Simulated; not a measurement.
## Second-order optical response of GaP

How strongly does GaP double the frequency of light?

Calculated with an electronic-structure code; DFT, PBE, plane-wave PAW, default files, scalar-relativistic, independent-particle optical response without local fields.

### Step 1. The starting structure

Symmetry: F-43m, No. 216, cubic system. The conventional cell has a = 5.451 Å, b = 5.451 Å, c = 5.451 Å, α = 90.00°, β = 90.00°, γ = 90.00°. Nearest to Ga lie 4 P at 2.36 Å. P has 4 Ga at 2.36 Å nearest. Farther neighbours are not listed.

As a file:

```cif
data_structure
_symmetry_space_group_name_H-M 'F-43m'
_symmetry_Int_Tables_number 216
_cell_length_a 5.4505
_cell_length_b 5.4505
_cell_length_c 5.4505
_cell_angle_alpha 90.000
_cell_angle_beta 90.000
_cell_angle_gamma 90.000
_cell_volume 161.92
loop_
_atom_site_label
_atom_site_type_symbol
_atom_site_symmetry_multiplicity
_atom_site_Wyckoff_symbol
_atom_site_fract_x
_atom_site_fract_y
_atom_site_fract_z
_atom_site_occupancy
Ga1 Ga 4 a 0.00000 0.00000 0.00000 1
P1 P 4 c 0.25000 0.25000 0.25000 1
```

### Step 2. Spectrum

With the density converged, the vertical transitions are summed over the zone.

input.yaml

```yaml
crystal:
  lattice:
    - [0.0, 2.72525, 2.72525]
    - [2.72525, 0.0, 2.72525]
    - [2.72525, 2.72525, 0.0]
  atoms:
    - { symbol: Ga, position: [0.0, 0.0, 0.0] }
    - { symbol: P, position: [0.75, 0.75, 0.75] }
kpoints:
  mp_grid: { grid: [7, 7, 7] }
scf:
  occupations: { method: fixed }
hamiltonian:
  xc: pbe
  pseudopotentials: { kind: paw }
output:
  optics:
    e_range: [0, 40]
    de: 0.05
    sigma: 0.1
    nscf_kmesh: { grid: [10, 10, 10] }
    bands: auto
```

Launch:

```sh
$ dft run input.yaml --threads 2 --pin off --max-ram 5120MiB --backend cpu --events-out ev --progress --plain --runs-dir out
```

Numbers of over 12 decimals in the logs are rounded to 6 here.

Output:

```text
Engine: dft, x86_64-unknown-linux-gnu
Pseudopotentials: kind: paw
Pseudopotential: Ga, paw, valence charge 13, recommended cutoff 420 eV (normal), Ga.paw
Pseudopotential: P, paw, valence charge 5, recommended cutoff 420 eV (normal), P.paw
Functional definition: PBE
  parameter kappa = 0.804
  parameter beta = 0.066725
  exchange = pbe_x(kappa = kappa, mu = beta*pi^2/3)
  correlation = pbe_c(beta = beta)
Crystal: 2 atoms, lattice volume = 40.481 Å³
Basis set: ecut = 420 eV, 749 PW (Γ)
Bands: 13, of which v1, the nominal top of the filled ones, is band 9 counted from 1 (8 counted from 0)
Symmetry: 24 space group operations
Space group: F-43m (ITA 216), of the structure as read, at distance tolerance 3.4e-5 Å
k-points: 20 of 343 (time reversal used)
Non-local potential: Ga, projectors of the file, l = 0: 2, l = 1: 2, l = 2: 3, l = 3: 1
Non-local potential: P, projectors of the file, l = 0: 2, l = 1: 2, l = 2: 2
PAW form: soft (Blöchl's): semilocal exchange-correlation on the pseudo side does not see the compensation charge
PAW one-centre angular grid: Ga, 590 points (default); XC on 64 Gauss nodes
PAW one-centre angular grid: P, 110 points (default); XC on 64 Gauss nodes
Initial density: superposition of atomic densities (neutral atoms: chi_scale 0, normalization atom), corrected by the library's trained network
Initial wavefunctions: pseudopotential atomic-orbital guess
Functional: x = pbe(κ = 0.804, μ = 0.219515), c = pbe(β = 0.066725)
SCF iter   1: F=—  HF=-4539.545165 eV  |F-HF|=—  |Δ(HF+E_count)|=         —  Δρ=1.51e-3  dr2=1.18e-3  ethr=1.77e-3  ⟨swp⟩=5.0  Hψ=1374  notcnv=0  defer=35
preconditioner: auto → none  [insulator: Δε(μ)=1.580 eV  Ē_g=15.508 eV  n_scr=14 (ndim 8)  ℏωp=24.8 eV  f_vac=0.011  ε∞_Penn≈3.5]
SCF iter   2: F=—  HF=-4539.544356 eV  |F-HF|=—  |Δ(HF+E_count)|=   8.09e-4  Δρ=1.26e-3  dr2=4.32e-4  ethr=6.55e-6  ⟨swp⟩=2.9  Hψ=684  notcnv=0  defer=40
SCF iter   3: F=—  HF=-4539.544163 eV  |F-HF|=—  |Δ(HF+E_count)|=   1.93e-4  Δρ=4.27e-4  dr2=5.54e-5  ethr=2.40e-6  ⟨swp⟩=2.0  Hψ=485  notcnv=0  defer=35
SCF iter   4: F=—  HF=-4539.544206 eV  |F-HF|=—  |Δ(HF+E_count)|=   4.37e-5  Δρ=1.30e-4  dr2=4.42e-6  ethr=3.08e-7  ⟨swp⟩=2.0  Hψ=476  notcnv=0  defer=34
SCF iter   5: F=—  HF=-4539.544212 eV  |F-HF|=—  |Δ(HF+E_count)|=   5.67e-6  Δρ=2.79e-5  dr2=3.95e-7  ethr=2.45e-8  ⟨swp⟩=2.0  Hψ=435  notcnv=0  defer=31
SCF iter   6: F=—  HF=-4539.544212 eV  |F-HF|=—  |Δ(HF+E_count)|=   7.19e-8  Δρ=1.25e-5  dr2=3.63e-8  ethr=2.20e-9  ⟨swp⟩=2.2  Hψ=377  notcnv=0  defer=33
SCF iter   7: F=—  HF=-4539.544212 eV  |F-HF|=—  |Δ(HF+E_count)|=   3.36e-8  Δρ=3.34e-6  dr2=2.02e-9  ethr=2.01e-10  ⟨swp⟩=2.0  Hψ=430  notcnv=0  defer=33
SCF iter   8: F=—  HF=-4539.544212 eV  |F-HF|=—  |Δ(HF+E_count)|=  1.26e-10  Δρ=5.16e-7  dr2=5.60e-11  ethr=1.12e-11  ⟨swp⟩=2.0  Hψ=429  notcnv=0  defer=34
SCF iter   9: F=-4539.544212 eV  HF=-4539.544212 eV  |F-HF|=1.00e-11  |Δ(HF+E_count)|=  2.73e-11  Δρ=2.06e-7  dr2=8.11e-12  ethr=1.00e-12  ⟨swp⟩=6.4  Hψ=1350  notcnv=0
SCF 1 converged in 9 iterations: F = -4539.544212 eV  dr2 = 8.11e-12
  greatest PAW one-centre occupation: 0.994 electrons in one spin orbital (limit 2), on the Ga atom at site 0 (counted from 0), in its partial waves of l = 2
NSCF: frozen V_eff on 47 k-points
NSCF: frozen V_eff on 1 k-points
[...]
output.optics: what the bands over the 44 summed would add to eps1, eps2 and the energy-loss function is held between a lower and an upper bound (6 Lanczos steps). eps1, eps2 and their loss function (loss_summed_bands) are given on every row as the summed bands alone make them. Along an axis, on a row where the two bounds hold the loss function to about 1 % of the greater of itself and 0.5 % of |1/eps|, its cell (loss_completed) is given, with the completed eps1 and eps2 that it is formed of (a cell that is left empty reads nan in the table and null in the record). The two bounds hold it so along every axis on all 801 rows up to 40.000 eV. [rest of the remark cut]
SCF converged after 9 iterations
Free energy (F): -4539.544212 eV
Harris-Foulkes:  -4539.544212 eV  (|F-HF|=1.00e-11)
Internal energy: -4539.544212 eV  (E = F + TS)
E sigma→0 (E₀):  -4539.544212 eV
Fermi energy:    7.087828 eV
--- Per-component energies (eV) ---
  E_band       = -58.205497
  E_kinetic    = 186.332144
  E_local      = -2200.477580  (includes V_loc(G=0)·N_el)
  E_nonlocal   = 458.842330
  E_hartree    = 1017.566431
  E_xc         = -130.787665
  E_vxc        = -119.040712  (∫ρ·V_xc dr)
  E_paw        = -2558.374824  (= ΣΔE_a)
  E_vpaw       = -418.994270  (= ΣTr[D̂ρ^β])
  E_aug_tail   = -0.000104  (compensation charges beyond the density's cutoff)
  E_ewald      = -1312.644944
  E_smearing   = -0.000000  (= −TS)
  E_closure    = 0.000000  (closes the sum)
  Σ components = -4539.544212   (vs F -4539.544212, Δ=0.00e0)
--- Band table (eV; the first three rows and the last of 20) ---
  k-point 0: bands = [... 5 lower, -5.4049, 7.0878, 7.0878, 7.0878, 8.9157, 10.9716, 10.9716, 10.9716]
  k-point 1: bands = [... 5 lower, -5.1414, 5.1360, 6.7992, 6.7992, 9.5384, 11.4059, 11.4059, 11.7779]
  k-point 2: bands = [... 5 lower, -4.4115, 2.6147, 6.3116, 6.3116, 9.1263, 11.8835, 11.8835, 14.0040]
  k-point 19: bands = [... 5 lower, -2.4562, 0.6014, 3.2078, 4.2914, 10.6250, 12.4021, 13.4391, 14.1338]
```

Elapsed: 17 s, on 2 threads of Intel Xeon Platinum 8488C (Sapphire Rapids), shared host; peak memory 0.7 GiB.

Read-outs, printed or worked out from the files:

- electronic dielectric constant ε∞, mean over x, y and z (by symmetry where fewer were run): 10.89
- absorption onset, first axis (α over 10⁴ cm⁻¹, or the direct gap if that lies higher): 1.905 eV
- main peak of Im epsilon, first axis: 4.485 eV
- centre of weight of the strongest loss peak in the window: 15.98 eV
- photocurrent from vertical transitions in a film 500 nm thick on a perfect mirror (two passes), AM1.5G, no front reflection, all carriers collected: 16.70 mA/cm²
- least direct gap on the mesh: 1.828 eV
- bands summed: 44
- spectra valid up to: 43.16 eV
- program's estimate of the k-sum error in Im epsilon: 0.27 %
- electrons in the f-sum: 9.856

The Im ε, any direction has structure finer than the step of the table below, so its rows give means over 2 eV, whole bins alone (the curve runs from 0 to 40 eV). Peaks (eV: height): 4.5: 41.8.

Table of Im ε, any direction by photon energy; means over each step:

photon energy (eV), Im ε, any direction and a bar:
```
        2        2.3 ####
        4       18.7 ##############################
        6        9.6 ###############
        8        3.0 #####
       10        1.4 ##
       12        0.6 #
       14        0.3 
       16        0.2 
       18        0.2 
       20        0.2 
       22        0.1 
       24        0.1 
       26        0.1 
       28        0.1 
       30        0.1 
       32        0.1 
       34        0.1 
       36        0.1 
       38        0.1
```

### Step 3. Second-order susceptibility

Perturbation theory gives the static χ(2) as a third derivative of the energy, with local fields and without empty bands; it vanishes with a centre of inversion.

This step: DFT, PBE, plane-wave PAW, default files, scalar-relativistic, static second-order response by perturbation theory.

input.yaml, the sections that differ from step 2:

```yaml
dielectric:
  raman: true
# crystal, kpoints, scf, hamiltonian: as in step 2
# output: removed
```

Output:

```text
[...]
Crystal: 2 atoms, lattice volume = 40.481 Å³
Basis set: ecut = 420 eV, 749 PW (Γ), exchange–correlation on 54×54×54 points (8 copies of the dense FFT grid, shifted against one another)
Bands: 13, of which v1, the nominal top of the filled ones, is band 9 counted from 1 (8 counted from 0)
[...]
k-points: 64 of 343 (irreducible under 4 space group operations, time reversal used)
[...]
SCF 1 converged in 8 iterations: F = -4539.544218 eV  dr2 = 5.38e-11
[...]
DFPT response loops at Γ: preconditioner auto → none (the input reference at scf.mixing.eps_inf says where Resta's filter doesn't serve); β = 0.50; Broyden in place of MSR1
[...]
Bands: 10, of which v1, the nominal top of the filled ones, is band 9 counted from 1 (8 counted from 0)
k-points: 110
[...]
SCF 1 converged in 7 iterations: F = -4539.548952 eV  dr2 = 2.95e-12
[...]
SCF converged after 8 iterations
Free energy (F): -4539.544218 eV
[...]
Fermi energy:    7.087827 eV
[...]
ε∞ (high-frequency dielectric tensor):
[...]
solved inside a basis spanned on kpoints, on 10×10×10 k-points transformed towards the longest dipole: ε∞ is read to err by 2.9e-2, Z* by 1.4e-2 e (field_mesh: kpoints solves on kpoints); Z* is corrected for what the basis lacks
[...]
```

The job ended after 77 s (2 threads; peak memory 0.93 GiB).

Read-outs, printed or worked out from the files:

* largest chi(2) component at low energy: 112.7 pm/V

Static second-order susceptibility; symmetry ties some of these components together. Chi2, by row:

| component | χ(2) (pm/V) | d (pm/V) |
| --- | --- | --- |
| xyz | -112.7 | -56.37 |

### Step 4. Outcome

| Quantity | Value |
| --- | --- |
| electronic dielectric constant ε∞, mean over x, y and z (by symmetry where fewer were run) (independent particles) | 10.9 |
| absorption onset, first axis (α over 10⁴ cm⁻¹, or the direct gap if that lies higher) | 1.91 eV |
| main peak of Im epsilon, first axis | 4.48 eV |
| centre of weight of the strongest loss peak in the window, first axis | 16.0 eV |
| photocurrent from vertical transitions in a film 500 nm thick on a perfect mirror (two passes), AM1.5G, no front reflection, all carriers collected | 16.7 mA/cm² |
| largest chi(2) component at low energy (second-order susceptibility) | 113 pm/V |

In words: The largest component at low energy is 113 pm/V. In the base spectrum excitons and phonon-assisted transitions are missing, and so are local fields; PBE gaps are as a rule too small, which pulls the onset down and ε∞ up. In the base run ε includes the program's bounded estimate of what the bands above those summed add.

[Logs are printed without paths, hosts, clocks, repeated set-up lines and the standing remarks that a program may print on its own settings, such as how far it seeks lower states.]

[Hosts, paths, dates, database ids (printed as entryN), source tags and the programs' standing remarks are cut or masked in the printed files.]
